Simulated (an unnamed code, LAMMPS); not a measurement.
# Settings and their price: Li+ BF4- in ethylene carbonate and dimethyl sulfoxide and propylene carbonate at 440 K (188 atoms)

Density of this cell: 1.17 g/cm³. The cell holds 188 atoms: 44 C, 34 O, 76 H, 4 S, 5 B, 20 F and 5 Li. Cell: a = 13.521 Å, b = 13.521 Å, c = 13.521 Å, α = 90.0°, β = 90.0°, γ = 90.0°. 4 ethylene carbonate, 4 dimethyl sulfoxide, 6 propylene carbonate, 5 Li+, 5 BF4- placed at random, at 1.17 g/cm³; overlaps pushed apart, then 10 ps at 550 K with stiff harmonic cages for PF6 and BF4 with UFF radii; Joung-Cheatham ions (J. Phys. Chem. B 112, 9020 (2008)); MMFF94 bonds, angles, torsions, charges and radii (Halgren, J. Comput. Chem. 17, 490 (1996)) in harmonic and 12-6 forms; charges of ions scaled by 0.8. Snapshot after 30 ps at 440 K and fixed volume.

Geometry: as built.

Reference run: Kohn-Sham DFT, PBE+D3(BJ), PAW (set soft_2), plane waves (unnamed code), cutoff 420 eV, Γ point, fixed occupations.

| Property | Result |
| --- | --- |
| r.m.s. force component | 1.135 eV/Å |
| pressure | 2.085 GPa |
| gap (highest filled to lowest empty level) | 4.072 eV |
| SCF cycles | 11 |
| time | 59 s on 4 threads of Arm Neoverse V2, shared host |

**Question.** The same geometry is run again with each of these changes. How far do the results move, and how long does each run take?
- cutoff 500 eV
- functional revPBE+D3(BJ)
- spin polarised
- dispersion D3(BJ)+ATM

Differences are against the plane-wave reference (Kohn-Sham DFT, PBE+D3(BJ), PAW (set soft_2), plane waves), whose r.m.s. force component is 1.13 eV/Å. Energies are set beside the reference only for runs with its functional, potentials and electron count. The program adds a Pulay correction for the finite basis to its stress, so pressure follows the cutoff otherwise than in a code without one. Times are for 4 threads of Arm Neoverse V2, shared host. The reference's time includes grids, which some other runs skip.

| run | Δ force, r.m.s. (meV/Å) | share of r.m.s. force (%) | Δ energy (meV/atom) | Δ pressure (GPa) | Δ gap (eV) | cycles | time | host memory (GiB) |
| --- | --- | --- | --- | --- | --- | --- | --- | --- |
| reference | - | - | - | - | - | 11 | 59 s | 3.6 |
| cutoff 500 eV | 3.79 | 0.334 | -2.88 | -0.009 | 0 | 11 | 71 s | 4.4 |
| functional revPBE+D3(BJ) | 84.9 | 7.48 | - | 0.709 | 0.0823 | 11 | 58 s | 3.6 |
| spin polarised § | 0.016 | 0.0014 | 0 | 0 | 0 | 14 | 96 s | 3.9 |
| dispersion D3(BJ)+ATM | 0.663 | 0.0585 | - | 0.0386 | 0 | 11 | 58 s | 3.6 |

§ No starting moments were typed, so this run doesn't test for magnetism.

Among the changes of functional, dispersion, potentials or spin set against this reference that can be judged, functional revPBE+D3(BJ) moves the forces most, by 85 meV/Å r.m.s. (7.5 %). Left aside, for changing more than the model or being in doubt: spin polarised (0.016 meV/Å). The setting cutoff 500 eV changes forces by 3.8 meV/Å r.m.s. 

[Hosts, paths, dates, database ids (printed as entryN), source tags and the programs' standing remarks are cut or masked in the printed files.]

[The MMFF94 radii named for the starting cell were scaled by 0.96; in molecules described by MMFF94, hydrogen bound to N, O or S took a small fixed 12-6 site in their place.]
